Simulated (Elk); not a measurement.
# TlBr: convergence and level of theory in optics, part 2 of 2

Aim: to see which settings the spectrum of TlBr depends on, and what each costs.

Elk 11.2.3 (patched build); DFT, LDA, all-electron APW+lo, Dirac cores, scalar-relativistic bands, independent-particle optical response without local fields.

So far. Step 8 (Ground state with TB-mBJ): With TB-mBJ the gap on the mesh is 2.79 eV, against 1.67 eV in the first ground state. Step 9 (Functional TB-mBJ): ε∞ goes from 6.95 to 4.94 and the main peak goes from 4.70 to 5.29 eV, at 3.8 times the base run's time with the bands' step included (this step alone took 3.2 s, against 4.2 s).

## Step 10: RPA with local fields, TB-mBJ

Local fields let the induced charge screen the field inside the cell, which as a rule lowers ε, most along directions where the density is uneven.

This step: DFT, mBJ, all-electron APW+lo, Dirac cores, scalar-relativistic bands, RPA, optical limit (Elk 11.2.3 (patched build)).

The input, elk.in:

```
tasks
  320

fxctype
  1

gmaxrf
  2.0

optcomp
  1 1

xctype
  100 208 12

metagga
  .true.

nempty
  12

lorbcnd
  .true.

rgkmax
  7.0

swidth
  0.0055124

wplot
  400 100 0
  0.0 0.58799

sppath
  './'

avec
  7.521109976011 0.000000000000 0.000000000000
  0.000000000000 7.521109976011 0.000000000000
  0.000000000000 0.000000000000 7.521109976011

atoms
  2
  'Tl.in'
  1
  0.000000000000 0.000000000000 0.000000000000   0.000 0.000 0.000
  'Br.in'
  1
  0.500000000000 0.500000000000 0.500000000000   0.000 0.000 0.000

ngridk
  8 8 8
```

Command:

```sh
$ OMP_NUM_THREADS=4 elk
```

Numbers of over 12 decimals in the logs are rounded to 6 here.

Output:

```text
┌─────────────────────────────────┐
│ Elk code version 11.2.3 started │
└─────────────────────────────────┘

Info(readinput): parameters set by metagga option
 lmaxi : 2
 gmaxvr :    16.00000000
 nrmtscf :    3.000000000
 msmgmt : 4
 epspot :    1000000.000
 epsengy :   0.1000000000E-05
 rminall :   0.1000000000E-04

┌────────────────────┐
│ Current task : 320 │
└────────────────────┘

Info(tddftlr):
 Dielectric tensor written to EPSILON_TDDFT_ij.OUT
 Inverse written to EPSINV_TDDFT_ij.OUT
 Macroscopic part written to EPSM_TDDFT_ij.OUT
 for components
  i = 1, j = 1

 Faraday angle parameters Δδ and Δβ written to FARADAY.OUT
 MOKE Kerr angle written to KERR_TDDFT.OUT
 Magnetic linear dichroism (MLD) spectrum written to MLD.OUT

 Note that the q-vector is zero and therefore the head of the
 tensor is a 3 × 3 matrix and the wings are 3 × ngrf matrices

┌──────────────────┐
│ Elk code stopped │
└──────────────────┘
```

The job ended after 25 min (4 threads of Intel Xeon at 2.50GHz (Skylake/Cascade Lake), shared host; peak memory 0.18 GiB; 61 min of CPU time).

Numbers from this step:

```
electronic dielectric constant ε∞, mean over x, y and z (by symmetry where fewer were run) : 4.173
main peak of Im epsilon, first axis                                                        : 5.310 eV
```

TB-mBJ gaps from this build of Elk lie 0.1 to 0.25 eV off published all-electron values in test cases.

The runs together. Im ε against photon energy; read off at these points:

| photon energy (eV) | functional TB-mBJ | RPA with local fields, TB-mBJ |
| --- | --- | --- |
| 0.00 | 0 | - |
| 0.50 | 0.0166 | 0.0132 |
| 1.00 | 0.0355 | 0.0282 |
| 1.50 | 0.0600 | 0.0478 |
| 2.00 | 0.0988 | 0.0793 |
| 2.50 | 0.211 | 0.175 |
| 3.00 | 0.380 | 0.316 |
| 3.50 | 1.18 | 0.963 |
| 4.00 | 2.94 | 2.45 |
| 4.50 | 2.44 | 2.01 |
| 5.00 | 6.08 | 4.38 |
| 5.28 | 10.7 | 8.03 |
| 5.32 | 10.6 | 8.13 |
| 5.50 | 9.39 | 6.91 |
| 5.60 | 10.1 | 7.55 |
| 6.00 | 8.56 | 6.66 |
| 6.50 | 5.58 | 4.77 |
| 7.00 | 4.94 | 4.04 |
| 7.50 | 3.50 | 2.72 |
| 8.00 | 3.47 | 2.89 |
| 8.50 | 2.75 | 2.08 |
| 9.00 | 2.37 | 1.86 |
| 9.50 | 2.06 | 1.56 |
| 10.00 | 2.30 | 1.49 |
| 10.24 | 3.27 | 2.03 |
| 10.50 | 2.14 | 1.66 |
| 11.00 | 1.91 | 2.09 |
| 11.50 | 1.02 | 0.886 |
| 12.00 | 1.30 | 1.42 |
| 12.50 | 1.70 | 0.944 |
| 13.00 | 1.17 | 0.697 |
| 13.50 | 1.35 | 0.666 |
| 13.80 | 1.92 | 0.924 |
| 14.00 | 1.68 | 1.12 |
| 14.50 | 1.57 | 1.17 |
| 15.00 | 1.54 | 1.37 |
| 15.50 | 1.22 | 1.16 |

Against “functional TB-mBJ”: ε∞ goes from 4.94 to 4.17 and the main peak goes from 5.29 to 5.31 eV, at 7.0 times that run's time with the bands' step included (this step alone took 25 min, against 3.2 s).

## Step 11: Bootstrap kernel, TB-mBJ

A long-range kernel whose strength is iterated with ε.

This step: DFT, mBJ, all-electron APW+lo, Dirac cores, scalar-relativistic bands, linear-response TDDFT with the bootstrap kernel, optical limit (Elk 11.2.3 (patched build)).

Edit elk.in of step 10 so:

```diff
@@ -4,3 +4,3 @@
 fxctype
-  1
+  210
```

Command:

```sh
$ OMP_NUM_THREADS=4 elk
```

Output:

```text
┌─────────────────────────────────┐
│ Elk code version 11.2.3 started │
└─────────────────────────────────┘

Info(readinput): parameters set by metagga option
 lmaxi : 2
 gmaxvr :    16.00000000
 nrmtscf :    3.000000000
 msmgmt : 4
 epspot :    1000000.000
 epsengy :   0.1000000000E-05
 rminall :   0.1000000000E-04

┌────────────────────┐
│ Current task : 320 │
└────────────────────┘
Info(tddftlr): done 10 bootstrap iterations
 head of matrix v⁻¹⸍² f_xc v⁻¹⸍² :   0.1655437714
  multiplied by -4π gives α :   -2.080284385

Info(tddftlr):
 Dielectric tensor written to EPSILON_TDDFT_ij.OUT
 Inverse written to EPSINV_TDDFT_ij.OUT
 Macroscopic part written to EPSM_TDDFT_ij.OUT
 for components
  i = 1, j = 1

 Faraday angle parameters Δδ and Δβ written to FARADAY.OUT
 MOKE Kerr angle written to KERR_TDDFT.OUT
 Magnetic linear dichroism (MLD) spectrum written to MLD.OUT

 Note that the q-vector is zero and therefore the head of the
 tensor is a 3 × 3 matrix and the wings are 3 × ngrf matrices

┌──────────────────┐
│ Elk code stopped │
└──────────────────┘
```

It took 20 min on 4 threads; peak memory 0.19 GiB; 63 min of CPU time.

Numbers from this step:

| Property | Result |
| --- | --- |
| electronic dielectric constant ε∞, mean over x, y and z (by symmetry where fewer were run) | 4.693 |
| main peak of Im epsilon, first axis | 5.206 eV |

TB-mBJ gaps from this build of Elk lie 0.1 to 0.25 eV off published all-electron values in test cases.

The runs together. Table of Im ε by photon energy; read off at these points:

| photon energy (eV) | RPA with local fields, TB-mBJ | bootstrap kernel, TB-mBJ |
| --- | --- | --- |
| 0.50 | 0.0132 | 0.0180 |
| 1.00 | 0.0282 | 0.0387 |
| 1.50 | 0.0478 | 0.0666 |
| 2.00 | 0.0793 | 0.113 |
| 2.50 | 0.175 | 0.260 |
| 3.00 | 0.316 | 0.484 |
| 3.50 | 0.963 | 1.62 |
| 4.00 | 2.45 | 4.15 |
| 4.50 | 2.01 | 3.44 |
| 5.00 | 4.38 | 8.01 |
| 5.20 | 7.03 | 11.6 |
| 5.32 | 8.13 | 10.1 |
| 5.50 | 6.91 | 8.29 |
| 5.64 | 7.59 | 8.25 |
| 6.00 | 6.66 | 6.31 |
| 6.50 | 4.77 | 3.84 |
| 7.00 | 4.04 | 3.49 |
| 7.50 | 2.72 | 2.48 |
| 8.00 | 2.89 | 2.55 |
| 8.50 | 2.08 | 1.86 |
| 9.00 | 1.86 | 1.78 |
| 9.50 | 1.56 | 1.51 |
| 10.00 | 1.49 | 1.47 |
| 10.32 | 2.18 | 2.11 |
| 10.50 | 1.66 | 1.59 |
| 11.00 | 2.09 | 1.88 |
| 11.50 | 0.886 | 0.839 |
| 12.00 | 1.42 | 1.29 |
| 12.50 | 0.944 | 0.913 |
| 13.00 | 0.697 | 0.686 |
| 13.50 | 0.666 | 0.678 |
| 14.00 | 1.12 | 1.16 |
| 14.50 | 1.17 | 1.19 |
| 15.00 | 1.37 | 1.37 |
| 15.50 | 1.16 | 1.13 |

Against “RPA with local fields, TB-mBJ”: ε∞ goes from 4.17 to 4.69 and the main peak goes from 5.31 to 5.21 eV, at about the same cost with the bands' step included (this step alone took 20 min, against 25 min).

## Step 12: Ground state with TB-mBJ and spin-orbit coupling

This step: DFT, mBJ, all-electron APW+lo, Dirac cores, scalar-relativistic bands with second-variational spin-orbit coupling, ground state (Elk 11.2.3 (patched build)).

Edit elk.in of step 11 so:

```diff
@@ -1,12 +1,4 @@
 tasks
-  320
-
-fxctype
-  210
-
-gmaxrf
-  2.0
-
-optcomp
-  1 1
+  1
+  120
 
@@ -27,8 +19,16 @@
 
+spinorb
+  .true.
+
+cmagz
+  .true.
+
 swidth
-  0.0055124
+  0.0018375
 
-wplot
-  400 100 0
-  0.0 0.58799
+maxscl
+  100
+
+epsengy
+  1e-05
```

Command:

```sh
$ OMP_NUM_THREADS=4 elk
```

Output:

```text
 : 2 (Br)
   atom 1                    :   0.9319298764E-23
 total in muffin-tins        :   0.2674680842E-21
 total moment                :   0.2674301238E-21

Tran-Blaha '09 constant c :    1.277126681

RMS change in Kohn-Sham potential (target) :    1.227848180     (   1000000.000    )
Absolute change in total energy (target)   :   0.4776735645E-02 (  0.1000000000E-04)

[... 18 loops left out ...]

┌──────────────────┐
│ Loop number : 21 │
└──────────────────┘

Energies :
 Fermi                       :     0.138770
[...]
total in muffin-tins        :    112.9783581
 total calculated charge     :    116.0000100
 total charge                :    116.0000000
 error                       :   0.9962721407E-05

Moments :
 interstitial                :  -0.9298572175E-26
 muffin-tins
  species : 1 (Tl)
   atom 1                    :   0.2560564037E-21
  species : 2 (Br)
   atom 1                    :   0.8834620917E-23
 total in muffin-tins        :   0.2648910246E-21
 total moment                :   0.2648817261E-21

Tran-Blaha '09 constant c :    1.277706893

┌──────────────────────────────┐
│ Self-consistent loop stopped │
└──────────────────────────────┘

Wrote STATE.OUT
[key lines of the parts left out:]
total energy                :     -22420.575096062
```

Wall time 15 min (4 threads); peak memory 0.69 GiB.

Read-outs, printed or worked out from the files:

| Property | Result |
| --- | --- |
| Fermi energy | 3.776 eV |
| gap on the k-mesh | 2.354 eV |
| direct gap on the mesh | 2.725 eV |
| total moment | 2.65e-22 μB |

With TB-mBJ and spin-orbit coupling the gap on the mesh is 2.35 eV, against 1.67 eV in the first ground state.

## Step 13: Spin-orbit coupling, TB-mBJ

Spin-orbit coupling splits p, d and f bands, most on heavy atoms, and doubles the states to solve for.

This step: DFT, mBJ, all-electron APW+lo, Dirac cores, scalar-relativistic bands with second-variational spin-orbit coupling, independent-particle optical response without local fields (Elk 11.2.3 (patched build)).

Edit elk.in of step 12 so:

```diff
@@ -1,4 +1,6 @@
 tasks
-  1
-  120
+  121
+
+optcomp
+  1 1
 
@@ -26,9 +28,7 @@
 swidth
-  0.0018375
+  0.0055124
 
-maxscl
-  100
-
-epsengy
-  1e-05
+wplot
+  400 100 0
+  0.0 0.58799
```

Command:

```sh
$ OMP_NUM_THREADS=4 elk
```

Output:

```text
┌─────────────────────────────────┐
│ Elk code version 11.2.3 started │
└─────────────────────────────────┘

Info(readinput): parameters set by metagga option
 lmaxi : 2
 gmaxvr :    16.00000000
 nrmtscf :    3.000000000
 msmgmt : 4
 epspot :    1000000.000
 epsengy :   0.1000000000E-05
 rminall :   0.1000000000E-04

┌────────────────────┐
│ Current task : 121 │
└────────────────────┘

Warning(chksvso): spin-orbit splittings by the second variation are low [figures from our tests cut]: local-orbitals by j (lorbdm 7 and 8, zora) mend levels alone

Info(dielectric):
 dielectric tensor written to EPSILON_ij.OUT
 optical conductivity written to SIGMA_ij.OUT
 for components
  i = 1, j = 1

┌──────────────────┐
│ Elk code stopped │
└──────────────────┘
```

Run time: 6.7 s. Hardware: 4 threads; peak memory 0.06 GiB; 25 s of CPU time.

Numbers from this step:

| Quantity | Value |
| --- | --- |
| electronic dielectric constant ε∞, mean over x, y and z (by symmetry where fewer were run) | 4.983 |
| main peak of Im epsilon, first axis | 5.150 eV |

TB-mBJ gaps from this build of Elk lie 0.1 to 0.25 eV off published all-electron values in test cases.

The Im ε has structure finer than the step of the table below, so its rows give means over 0.5 eV, whole bins alone (the curve runs from 0 to 16.0 eV). Peaks (eV: height): functional TB-mBJ 5.28: 10.7; spin-orbit coupling, TB-mBJ 5.16: 10.3, 6.20: 8.66.

The runs together. The Im ε by photon energy; means over each step:

| photon energy (eV) | functional TB-mBJ | spin-orbit coupling, TB-mBJ |
| --- | --- | --- |
| 0.5 | 0.0167 | 0.0178 |
| 1.0 | 0.0357 | 0.0381 |
| 1.5 | 0.0605 | 0.0653 |
| 2.0 | 0.101 | 0.112 |
| 2.5 | 0.246 | 0.309 |
| 3.0 | 0.438 | 0.479 |
| 3.5 | 1.02 | 1.30 |
| 4.0 | 2.41 | 2.81 |
| 4.5 | 2.85 | 3.63 |
| 5.0 | 6.69 | 8.83 |
| 5.5 | 9.87 | 7.11 |
| 6.0 | 9.07 | 7.66 |
| 6.5 | 6.06 | 6.20 |
| 7.0 | 4.96 | 4.17 |
| 7.5 | 3.72 | 4.06 |
| 8.0 | 3.48 | 3.57 |
| 8.5 | 2.77 | 3.10 |
| 9.0 | 2.30 | 2.59 |
| 9.5 | 2.29 | 2.39 |
| 10.0 | 2.60 | 2.64 |
| 10.5 | 2.45 | 2.39 |
| 11.0 | 1.85 | 1.86 |
| 11.5 | 1.09 | 1.15 |
| 12.0 | 1.37 | 1.43 |
| 12.5 | 1.62 | 1.63 |
| 13.0 | 1.22 | 1.31 |
| 13.5 | 1.44 | 1.53 |
| 14.0 | 1.69 | 1.70 |
| 14.5 | 1.56 | 1.31 |
| 15.0 | 1.54 | 1.37 |
| 15.5 | 1.24 | 1.33 |

Against “functional TB-mBJ”: ε∞ goes from 4.94 to 4.98 and the main peak goes from 5.29 to 5.15 eV, at 3.6 times that run's time with the bands' step included (this step alone took 6.7 s, against 3.2 s).

## Step 14: The ladder

Times include the step that made the bands; memory is that of the last step alone.

Times are for 4 threads of Intel Xeon at 2.50GHz (Skylake/Cascade Lake), shared host. The runs compared:

| no. | run | electronic dielectric constant ε∞, mean over x, y and z (by symmetry where fewer were run) | main peak of Im epsilon, first axis (eV) | time | memory (GiB) |
| --- | --- | --- | --- | --- | --- |
| 1 | independent particles | 6.953 | 4.699 | 65 s | 0.04 |
| 2 | RPA with local fields | 6.045 | 4.724 | 22 min | 0.12 |
| 3 | bootstrap kernel | 6.663 | 4.179 | 25 min | 0.13 |
| 4 | functional PBE | 6.494 | 4.834 | 35 s | 0.04 |
| 5 | functional TB-mBJ | 4.936 | 5.289 | 4.1 min | 0.06 |
| 6 | RPA with local fields, TB-mBJ | 4.173 | 5.310 | 29 min | 0.18 |
| 7 | bootstrap kernel, TB-mBJ | 4.693 | 5.206 | 24 min | 0.19 |
| 8 | spin-orbit coupling, TB-mBJ | 4.983 | 5.150 | 15 min | 0.06 |

## Step 15: Summary of results

* electronic dielectric constant ε∞, mean over x, y and z (by symmetry where fewer were run) (independent particles): 6.95
* main peak of Im epsilon, first axis: 4.70 eV

ε∞ moves most in “RPA with local fields, TB-mBJ” (-40 %), “bootstrap kernel, TB-mBJ, local fields included” (-32 %) and “functional TB-mBJ” (-29 %). It changes by under 1 % in “spin-orbit coupling, TB-mBJ, against functional TB-mBJ”. On the mesh the gap is 1.67 eV and the least direct gap 1.67 eV. With PBE the gap on the mesh is 1.86 eV, against 1.67 eV in the first ground state. With TB-mBJ the gap on the mesh is 2.79 eV, against 1.67 eV in the first ground state. With TB-mBJ and spin-orbit coupling the gap on the mesh is 2.35 eV, against 1.67 eV in the first ground state. Across the runs of step 14 the electronic dielectric constant ε∞, mean over x, y and z (by symmetry where fewer were run) runs from 4.17 (RPA with local fields, TB-mBJ) to 6.95 (independent particles), while the wall time spans a factor of 50. In the base spectrum excitons and phonon-assisted transitions are missing, and so are local fields; LDA gaps are as a rule too small, which pulls the onset down and ε∞ up, while the missing spin-orbit coupling works the other way with such heavy atoms. Long-range and bootstrap kernels model the attraction of electron and hole only roughly. Spin-orbit coupling is left out of the base run although heavy atoms are present. The sum runs over mesh points, so small or evenly spaced maxima can still be ripples of the mesh.

[Machine, clock and banner lines and Python warnings are left out of the logs.]

[Logs are printed without paths, hosts, clocks, repeated set-up lines and the standing remarks that a program may print on its own settings, such as how far it seeks lower states.]

[Hosts, paths, dates, database ids (printed as entryN), source tags and the programs' standing remarks are cut or masked in the printed files.]
